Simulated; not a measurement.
## Electron–phonon scattering in SnAs (Fm-3m)

Wanted: the electron–phonon coupling λ, α²F(ω) and the phonon-limited resistivity of SnAs (Fm-3m), on meshes from cheap to dear.

Method: DFT PBEsol, scalar-relativistic, plane waves, PAW.

**What experiment says.**

“Electronic Band Structure and Superconducting Properties of SnAs” (2019, arxiv:1910.07426) reports for SnAs, by specific heat, thermal relaxation (Bridgman-grown crystal No. 2): Sommerfeld coefficient γ (normal-state electronic specific heat coefficient) 2.67 mJ/(mol K²).

## Step 1: The starting structure

It takes space group Fm-3m (No. 225, cubic). The conventional cell has a = 5.681 Å, b = 5.681 Å, c = 5.681 Å, α = 90.00°, β = 90.00°, γ = 90.00°. Sn has 6 As at 2.84 Å nearest. Nearest to As lie 6 Sn at 2.84 Å. Farther neighbours are not listed.

## Step 2: Relaxing cell and atoms

The structure is brought to rest under this functional.

input.yaml reads:

```yaml
crystal:
  lattice:
    - [0.0, 2.8405, 2.8405]
    - [2.8405, 0.0, 2.8405]
    - [2.8405, 2.8405, 0.0]
  atoms:
    - { symbol: Sn, position: [0.0, 0.0, 0.0] }
    - { symbol: As, position: [0.5, 0.5, 0.5] }
kpoints:
  mp_grid: { grid: [10, 10, 10] }
hamiltonian:
  xc: pbesol
scf:
  occupations: { method: gaussian, width: 0.1 }
output:
  forces: true
  stress: true
  eigenvalues: true
  write_density: true
  write_potential: true
  elf: true
  volumetric_format: npy
relax:
  adjacent_minimum: "off"
  f_tol: 0.005
  max_steps: 80
  cell: { stress_tol: 0.05 }
```

Command:

```bash
$ dft run input.yaml --threads 4 --pin off --max-ram 10240MiB --backend cpu --events-out ev --progress --plain --runs-dir out
```

Numbers of over 12 decimals in the logs are rounded to 6 here.

What it wrote:

```text
Engine: dft, x86_64-unknown-linux-gnu
Pseudopotentials: kind: paw
Pseudopotential: Sn, paw, valence charge 14, recommended cutoff 420 eV (normal), Sn.paw
Pseudopotential: As, paw, valence charge 15, recommended cutoff 420 eV (normal), As.paw
Functional definition: PBEsol
  exchange = pbesol_x
  correlation = pbesol_c
Crystal: 2 atoms, lattice volume = 45.837 Å³
Basis set: ecut = 420 eV, 893 PW (Γ), exchange–correlation on 54×54×54 points (8 copies of the dense FFT grid, shifted against one another)
Bands: 19, of which v1, the nominal top of the filled ones, is band 15 counted from 1 (14 counted from 0)
Symmetry: 48 space group operations
Space group: Fm-3m (ITA 225), of the structure as read, at distance tolerance 3.6e-5 Å
k-points: 47 of 1000
Non-local potential: Sn, projectors of the file, l = 0: 2, l = 1: 2, l = 2: 2, l = 3: 2
Non-local potential: As, projectors of the file, l = 0: 2, l = 1: 2, l = 2: 3, l = 3: 1
PAW form: soft (Blöchl's): semilocal exchange-correlation on the pseudo side does not see the compensation charge
PAW frozen core: Sn, regenerated for the run's functional, and the local potential with it (the file was generated under x = pbe(κ = 0.804, μ = 0.219515), c = pbe(β = 0.066725))
PAW frozen core: As, regenerated for the run's functional, and the local potential with it (the file was generated under x = pbe(κ = 0.804, μ = 0.219515), c = pbe(β = 0.066725))
PAW one-centre angular grid: Sn, 590 points (default); XC on 64 Gauss nodes
PAW one-centre angular grid: As, 590 points (default); XC on 64 Gauss nodes
Initial density: superposition of atomic densities (neutral atoms: chi_scale 0, normalization atom), corrected by the library's trained network
Initial wavefunctions: pseudopotential atomic-orbital guess
Functional: x = pbesol(κ = 0.804, μ = 0.123457), c = pbesol(β = 0.046)
SCF iter   1: F=—  HF=-10762.971479 eV  |F-HF|=—  |Δ(HF+E_count)|=         —  Δρ=2.57e-3  dr2=3.84e-3  ethr=1.77e-3  ⟨swp⟩=5.5  Hψ=4241  notcnv=0
preconditioner: auto → Kerker (q_TF=auto, 2.528 Å⁻¹)  [metal: Δε(μ)=0.028 eV  Ē_g=18.422 eV  σ=0.100 eV  W_gap=0.16  n_scr=14 (ndim 8)  ℏωp=23.9 eV  f_vac=0.000  D(μ)=0.97/eV (n_scr^D=8)]
SCF iter   2: F=—  HF=-10762.969064 eV  |F-HF|=—  |Δ(HF+E_count)|=   2.42e-3  Δρ=1.62e-3  dr2=1.46e-3  ethr=1.32e-5  ⟨swp⟩=2.6  Hψ=1968  notcnv=0
SCF iter   3: F=—  HF=-10762.968703 eV  |F-HF|=—  |Δ(HF+E_count)|=   3.61e-4  Δρ=5.37e-4  dr2=1.92e-4  ethr=5.05e-6  ⟨swp⟩=2.7  Hψ=1283  notcnv=0
SCF iter   4: F=—  HF=-10762.968659 eV  |F-HF|=—  |Δ(HF+E_count)|=   4.34e-5  Δρ=2.58e-4  dr2=3.27e-5  ethr=6.63e-7  ⟨swp⟩=2.4  Hψ=1508  notcnv=0
SCF iter   5: F=—  HF=-10762.968664 eV  |F-HF|=—  |Δ(HF+E_count)|=   4.99e-6  Δρ=7.41e-5  dr2=3.62e-6  ethr=1.13e-7  ⟨swp⟩=2.0  Hψ=1330  notcnv=0
SCF iter   6: F=—  HF=-10762.968665 eV  |F-HF|=—  |Δ(HF+E_count)|=   4.15e-7  Δρ=4.23e-5  dr2=5.45e-7  ethr=1.25e-8  ⟨swp⟩=2.4  Hψ=1494  notcnv=0
SCF iter   7: F=-10762.968664 eV  HF=-10762.968664 eV  |F-HF|=3.12e-8  |Δ(HF+E_count)|=   3.49e-7  Δρ=9.74e-6  dr2=3.66e-8  ethr=3.45e-10  ⟨swp⟩=9.7  Hψ=6191  notcnv=0
SCF 1 converged in 7 iterations: F = -10762.968664 eV  dr2 = 3.66e-8
  Residual-converged pass: ⟨swp⟩=1.0  Hψ=1081  notcnv=0  max |occ|·‖R‖ = 7.0e-9 eV (tolerance 1.0e-8 eV)  dr2=3.66e-8  dr2_onsite=9.73e-9  max |Δocc| = 1.8e-10
  greatest PAW one-centre occupation: 0.999 electrons in one spin orbital (limit 2), on the As atom at site 1 (counted from 0), in its partial waves of l = 2
relax step   1: F+E_penalty+E_count = -10762.96866443 eV  Δ(F+E_penalty+E_count) = +0.000e0 eV  max|allowed force component| = 6.245e-31 eV/Å  Δτ_max = 0.0000 Å  P = +1.331 GPa  Ω = 45.837 Å³  (7 SCF iters, dr2 threshold 1.00e-7 eV, accepted)
Crystal: 2 atoms, lattice volume = 47.459 Å³
Basis set: ecut = 420 eV, 941 PW (Γ), exchange–correlation on 54×54×54 points (8 copies of the dense FFT grid, shifted against one another)
Initial density: handed on by an earlier stage of this run
Initial wavefunctions: those handed on with the density
iter 1 solved again at ethr=1.71e-6 eV; its pass at ethr=3.10e-3 eV (dr2=4.95e-4 eV) is discarded
SCF iter   1: F=—  HF=-10762.968330 eV  |F-HF|=—  |Δ(HF+E_count)|=         —  Δρ=9.51e-4  dr2=4.92e-4  ethr=1.71e-6  ⟨swp⟩=2.1  Hψ=5342  notcnv=0
preconditioner: auto → Kerker (q_TF=auto, 2.513 Å⁻¹)  [metal: Δε(μ)=0.043 eV  Ē_g=18.283 eV  σ=0.100 eV  W_gap=0.24  n_scr=14 (ndim 8)  ℏωp=23.5 eV  f_vac=0.000  D(μ)=0.93/eV (n_scr^D=0)]
SCF iter   2: F=—  HF=-10762.968316 eV  |F-HF|=—  |Δ(HF+E_count)|=   1.38e-5  Δρ=6.35e-4  dr2=2.21e-4  ethr=1.70e-6  ⟨swp⟩=1.0  Hψ=893  notcnv=0
SCF iter   3: F=—  HF=-10762.968325 eV  |F-HF|=—  |Δ(HF+E_count)|=   8.88e-6  Δρ=1.54e-4  dr2=1.63e-5  ethr=7.60e-7  ⟨swp⟩=2.0  Hψ=1568  notcnv=0
SCF iter   4: F=—  HF=-10762.968321 eV  |F-HF|=—  |Δ(HF+E_count)|=   3.25e-6  Δρ=8.41e-5  dr2=4.28e-6  ethr=5.62e-8  ⟨swp⟩=2.0  Hψ=1573  notcnv=0
SCF iter   5: F=-10762.968323 eV  HF=-10762.968323 eV  |F-HF|=2.53e-9  |Δ(HF+E_count)|=   1.26e-6  Δρ=1.64e-5  dr2=1.48e-7  ethr=6.90e-10  ⟨swp⟩=6.8  Hψ=5439  notcnv=0
SCF 2 converged in 5 iterations: F = -10762.968323 eV  dr2 = 1.48e-7
relax step   2: F+E_penalty+E_count = -10762.96832275 eV  Δ(F+E_penalty+E_count) = +3.417e-4 eV  max|allowed force component| = 8.710e-31 eV/Å  Δτ_max = 0.0000 Å  P = -1.233 GPa  Ω = 47.459 Å³  energy of the carried Pulay correction = -4.079e-4 eV  (5 SCF iters, dr2 threshold 2.00e-7 eV, accepted)
Crystal: 2 atoms, lattice volume = 46.665 Å³
iter 1 solved again at ethr=3.74e-7 eV; its pass at ethr=3.10e-3 eV (dr2=1.08e-4 eV) is discarded
SCF iter   1: F=—  HF=-10762.971731 eV  |F-HF|=—  |Δ(HF+E_count)|=         —  Δρ=4.54e-4  dr2=1.06e-4  ethr=3.74e-7  ⟨swp⟩=2.9  Hψ=5400  notcnv=0
preconditioner: auto → Kerker (q_TF=auto, 2.520 Å⁻¹)  [metal: Δε(μ)=0.043 eV  Ē_g=18.361 eV  σ=0.100 eV  W_gap=0.24  n_scr=14 (ndim 8)  ℏωp=23.7 eV  f_vac=0.000  D(μ)=0.94/eV (n_scr^D=8)]
SCF iter   2: F=—  HF=-10762.971728 eV  |F-HF|=—  |Δ(HF+E_count)|=   3.37e-6  Δρ=3.02e-4  dr2=4.71e-5  ethr=3.67e-7  ⟨swp⟩=1.0  Hψ=893  notcnv=0
SCF iter   3: F=—  HF=-10762.971729 eV  |F-HF|=—  |Δ(HF+E_count)|=   8.88e-7  Δρ=7.30e-5  dr2=3.55e-6  ethr=1.62e-7  ⟨swp⟩=2.0  Hψ=1568  notcnv=0
SCF iter   4: F=—  HF=-10762.971728 eV  |F-HF|=—  |Δ(HF+E_count)|=   9.50e-7  Δρ=3.86e-5  dr2=8.76e-7  ethr=1.22e-8  ⟨swp⟩=2.0  Hψ=1573  notcnv=0
SCF iter   5: F=-10762.971728 eV  HF=-10762.971728 eV  |F-HF|=7.86e-10  |Δ(HF+E_count)|=   2.52e-7  Δρ=7.80e-6  dr2=3.15e-8  ethr=6.90e-10  ⟨swp⟩=6.4  Hψ=5019  notcnv=0
SCF 3 converged in 5 iterations: F = -10762.971728 eV  dr2 = 3.15e-8
relax step   3: F+E_penalty+E_count = -10762.97172781 eV  Δ(F+E_penalty+E_count) = -3.405e-3 eV  max|allowed force component| = 1.282e-30 eV/Å  Δτ_max = 0.0000 Å  P = -0.042 GPa  Ω = 46.665 Å³  energy of the carried Pulay correction = -2.100e-4 eV  (5 SCF iters, dr2 threshold 2.00e-7 eV, accepted)
Basis set: ecut = 420 eV, 941 PW (Γ), exchange–correlation on 60×60×60 points (8 copies of the dense FFT grid, shifted against one another)
Initial wavefunctions: pseudopotential atomic-orbital guess (no wavefunctions were taken with the density)
iter 1 solved again at ethr=1.96e-7 eV; its pass at ethr=3.10e-3 eV (dr2=5.67e-5 eV) is discarded
SCF iter   1: F=—  HF=-10762.971934 eV  |F-HF|=—  |Δ(HF+E_count)|=         —  Δρ=2.18e-5  dr2=5.74e-8  ethr=1.96e-7  ⟨swp⟩=2.7  Hψ=6311  notcnv=0
preconditioner: auto → Kerker (q_TF=auto, 2.520 Å⁻¹)  [metal: Δε(μ)=0.042 eV  Ē_g=18.362 eV  σ=0.100 eV  W_gap=0.23  n_scr=14 (ndim 8)  ℏωp=23.7 eV  f_vac=0.000  D(μ)=0.94/eV (n_scr^D=8)]
SCF iter   2: F=—  HF=-10762.971934 eV  |F-HF|=—  |Δ(HF+E_count)|=   1.11e-8  Δρ=1.23e-5  dr2=3.20e-8  ethr=1.98e-10  ⟨swp⟩=2.1  Hψ=1573  notcnv=0
SCF iter   3: F=—  HF=-10762.971934 eV  |F-HF|=—  |Δ(HF+E_count)|=   3.74e-8  Δρ=4.48e-6  dr2=8.57e-9  ethr=1.10e-10  ⟨swp⟩=1.6  Hψ=1025  notcnv=0
SCF iter   4: F=—  HF=-10762.971934 eV  |F-HF|=—  |Δ(HF+E_count)|=  9.08e-10  Δρ=1.11e-6  dr2=6.53e-10  ethr=2.95e-11  ⟨swp⟩=2.4  Hψ=1532  notcnv=0
SCF iter   5: F=—  HF=-10762.971934 eV  |F-HF|=—  |Δ(HF+E_count)|=  1.78e-10  Δρ=5.02e-7  dr2=1.23e-10  ethr=2.25e-12  ⟨swp⟩=2.2  Hψ=1505  notcnv=0
SCF iter   6: F=-10762.971934 eV  HF=-10762.971934 eV  |F-HF|=0.00e0  |Δ(HF+E_count)|=  5.82e-11  Δρ=1.10e-7  dr2=4.81e-12  ethr=1.00e-12  ⟨swp⟩=4.5  Hψ=3947  notcnv=0
SCF 4 converged in 6 iterations: F = -10762.971934 eV  dr2 = 4.81e-12
relax step   4: F+E_penalty+E_count = -10762.97193441 eV  Δ(F+E_penalty+E_count) = -2.066e-4 eV  max|allowed force component| = 2.827e-30 eV/Å  Δτ_max = 0.0000 Å  P = -0.043 GPa  Ω = 46.665 Å³  stress off target by 4.27e-2 GPa  SCF on the basis re-selected at this cell (its energy is not comparable with the rows above)  (6 SCF iters)
basis re-selected at this cell: Δ(F+E_penalty+E_count) = -2.066e-4 eV, ΔP = -0.001 GPa vs the last step (what re-selecting the basis moved, of the pressure what is left beyond the Pulay correction that the steps carried, after the strain that the cell walked since its last selection, with what the two solves' SCF thresholds leave and, on support functions, any second-order correction that the steps lacked; it is no measure of the basis error at this ecutwfc). The dense FFT grid was sized anew with the basis: this SCF ran on 30×30×30 points, the steps before it on 27×27×27, so part of this shift can come from that change (see relax.cell in the input reference). [rest of the remark cut]
SCF converged after 6 iterations
Free energy (F): -10762.971934 eV
Harris-Foulkes:  -10762.971934 eV  (|F-HF|=0.00e0)
Internal energy: -10762.967246 eV  (E = F + TS)
E sigma→0 (E₀):  -10762.969590 eV
Entropy (-TS):   -0.004688 eV (-2.344 meV/atom)
Fermi energy:    11.128309 eV
--- Per-component energies (eV) ---
  E_band       = -299.275538
  E_kinetic    = 290.535849
  E_local      = -2471.622358  (includes V_loc(G=0)·N_el)
  E_nonlocal   = -698.789003
  E_hartree    = 1440.412877
  E_xc         = -458.392373
  E_vxc        = -176.762254  (∫ρ·V_xc dr)
  E_paw        = -5858.050542  (= ΣΔE_a)
  E_vpaw       = -123.463575  (= ΣTr[D̂ρ^β])
  E_aug_tail   = 0.000009  (compensation charges beyond the density's cutoff)
  E_ewald      = -3008.312973
  E_core_change = 1.251268  (= ΣΔE_core)
  E_smearing   = -0.004688  (= −TS)
  E_closure    = -0.000000  (closes the sum)
  Σ components = -10762.971934   (vs F -10762.971934, Δ=0.00e0)
--- Forces (eV/Å), atoms counted from 1 ---
  atom   1  Sn    -0.00000000     0.00000000     0.00000000
  atom   2  As    -0.00000000    -0.00000000    -0.00000000
  max |Σ_I F_I| component: 6.97e-30 eV/Å
--- Stress (GPa, compression-positive) ---
       -0.042661      -0.000000      -0.000000
       -0.000000      -0.042661      -0.000000
       -0.000000      -0.000000      -0.042661
  P = ⅓ Tr σ = -0.0427 GPa (-0.427 kbar)
--- Band table (eV; the first three rows and the last of 47) ---
  k-point 0: bands = [... 11 lower, 8.3555, 9.9249, 9.9249, 9.9249, 16.4996, 16.4996, 16.4996, 17.0242]
  k-point 1: bands = [... 11 lower, 7.3959, 9.9379, 9.9379, 10.6473, 15.7687, 15.7687, 15.7755, 17.0299]
  k-point 2: bands = [... 11 lower, 5.8732, 9.9926, 9.9926, 11.4257, 14.5713, 14.5713, 14.8261, 17.2000]
  k-point 46: bands = [... 11 lower, 4.0250, 5.8069, 6.5386, 11.1040, 14.0850, 15.9875, 17.9680, 19.4036]
--- Relaxed structure (3 steps of the walk, 3 accepted, 1 SCFs on fresh bases) ---
  F+E_penalty+E_count = -10762.97193441 eV   max|allowed force component| = 2.827e-30 eV/Å   (the final SCF, on the basis selected at the relaxed cell)
  cell:  # Å, volume = 46.6652 Å³
    - [0, 2.857509, 2.857509]
    - [2.857509, 0, 2.857509]
    - [2.857509, 2.857509, 0]
  atoms:
    - { symbol: Sn, position: [0, 0, 0] }
    - { symbol: As, position: [0.500000, 0.500000, 0.500000] }
```

The job ended after 2.1 s (4 threads of Intel Xeon Platinum 8559C (Emerald Rapids), shared host; peak memory 0.46 GiB; 6.8 s of CPU time).

Step by step:

```csv
step,energy less that of the first step (eV),largest force component (eV/Å),pressure (GPa),volume (Å³)
1,0.0000,0.0000,1.33,45.84
2,0.0003,0.0000,-1.23,47.46
3,-0.0031,0.0000,-0.04,46.67
4*,-0.0033,0.0000,-0.04,46.67
```

Relaxation steps marked * repeat the geometry before them on a plane-wave basis chosen anew for their cell, so energy and pressure can jump there.

The run keeps the 48 symmetry operations that it works with, so distortions that break them were not tested.

```csv
"conventional cell, symmetrised",before,after,change
a (Å),5.681,5.715,+0.6 %
b (Å),5.681,5.715,+0.6 %
c (Å),5.681,5.715,+0.6 %
volume (Å³/atom),22.92,23.33,+1.8 %
```

The relaxed structure:

```
Sn As
1.0
     0.00000    2.85751    2.85751
     2.85751    0.00000    2.85751
     2.85751    2.85751    0.00000
Sn As
1 1
Direct
  0.00000 0.00000 0.00000
  0.50000 0.50000 0.50000
```

Numbers from this step:

| Quantity | Value |
| --- | --- |
| pressure | -0.04266 GPa |
| volume per atom | 23.33 Å³ |
| metallic on mesh | yes |
| gap on the k-mesh | 0 eV |

Valence density in the ac plane of the conventional cell at fractional y = 0.000, with atoms of Sn and As within 0.2 Å of it. It is the smooth field of the valence electrons, not physical close to the nuclei.

Ten steps, logarithmic in the rise over the least value, from '_' (0 e/Å³) to '@' (26 e/Å³), each cell a mean:
```
%%**--....::==%%@@**--....::++##
++==::____..::==++--....__..--++
::..________..::::....______..::
..____________......__________..
....__________......________....
--::..______::----::..____....--
##++::..__..==****++::......--**
@@##--....::++%%%%**--....::++@@
@@**--....::++##%%**--....::==%%
++--....__..--++++==::____..::==
::....______..::::..________..::
....__________....____________..
....________........__________..
--::..____....----::..______::--
**++::......--**##++::..__..==**
%%**--....::++@@@@##--....::++%%
```
Columns run along a (5.7 Å), rows up along c (5.7 Å), edges of the conventional cell, whose origin can differ from the input's. Atoms in or near the plane, at fractional coordinates: Sn at (0.00, 0.00), Sn at (0.50, 0.50), As at (0.50, 0.00), As at (0.00, 0.50).

ELF in the ac plane of the conventional cell at fractional y = 0.000, with atoms of Sn and As within 0.2 Å of it. It is the smooth field of the valence electrons, not physical close to the nuclei.

Ten even steps from '_' (0.01) to '@' (0.66), each cell a mean:
```
__..==++%%@@%%==--**@@@@**==--__
::--==++**%%@@%%%%@@@@##++====--
======--==**%%@@@@@@%%++--======
****==::::==**%%%%##++::::--++**
@@%%**--::--++++++++==::::++##@@
@@@@%%**================++%%@@@@
++##@@%%**==--....::==++##@@@@**
--++@@@@**==::____..==++%%@@%%--
--**@@@@**==--____..==++%%@@%%==
%%@@@@##++====--::--==++**%%@@%%
@@@@%%++--============--==**%%@@
%%##++::::--++******==::::==**%%
++++==::::++##@@@@%%**--::--++++
========++%%@@@@@@@@%%**========
..::==++##@@@@**++##@@%%**==--..
__..==++%%@@%%----++@@@@**==::__
```
Columns run along a (5.7 Å), rows up along c (5.7 Å), edges of the conventional cell, whose origin can differ from the input's. Atoms in or near the plane, at fractional coordinates: Sn at (0.00, 0.00), Sn at (0.50, 0.50), As at (0.50, 0.00), As at (0.00, 0.50).

Electrostatic potential energy in the ac plane of the conventional cell at fractional y = 0.000, with atoms of Sn and As within 0.2 Å of it. With pseudopotentials it is smooth inside the atoms' cores, unlike the true potential.

Ten even steps from '0' (-6 eV) to '9' (39 eV), each cell a mean:
```
9402310572033018
2003320010133201
0123432112344320
3334443333444433
2334433222344433
0023320000234310
3003310461023202
9302302996023117
7203301894023105
1013320120033200
1234432001234321
3344443333344433
2234443323344332
0023431000233200
6102320230033104
9602311793023029
```
Columns run along a (5.7 Å; values clipped at the 3rd and 97th percentile), rows up along c (5.7 Å), edges of the conventional cell, whose origin can differ from the input's. Atoms in or near the plane, at fractional coordinates: Sn at (0.00, 0.00), Sn at (0.50, 0.50), As at (0.50, 0.00), As at (0.00, 0.50).

The largest force is now zero by symmetry and the largest stress component 0.043 GPa, small enough for phonons.

[end of part 1 of 3]

[Logs are printed without paths, hosts, clocks, repeated set-up lines and the standing remarks that a program may print on its own settings, such as how far it seeks lower states.]

[Hosts, paths, dates, database ids (printed as entryN), source tags and the programs' standing remarks are cut or masked in the printed files.]
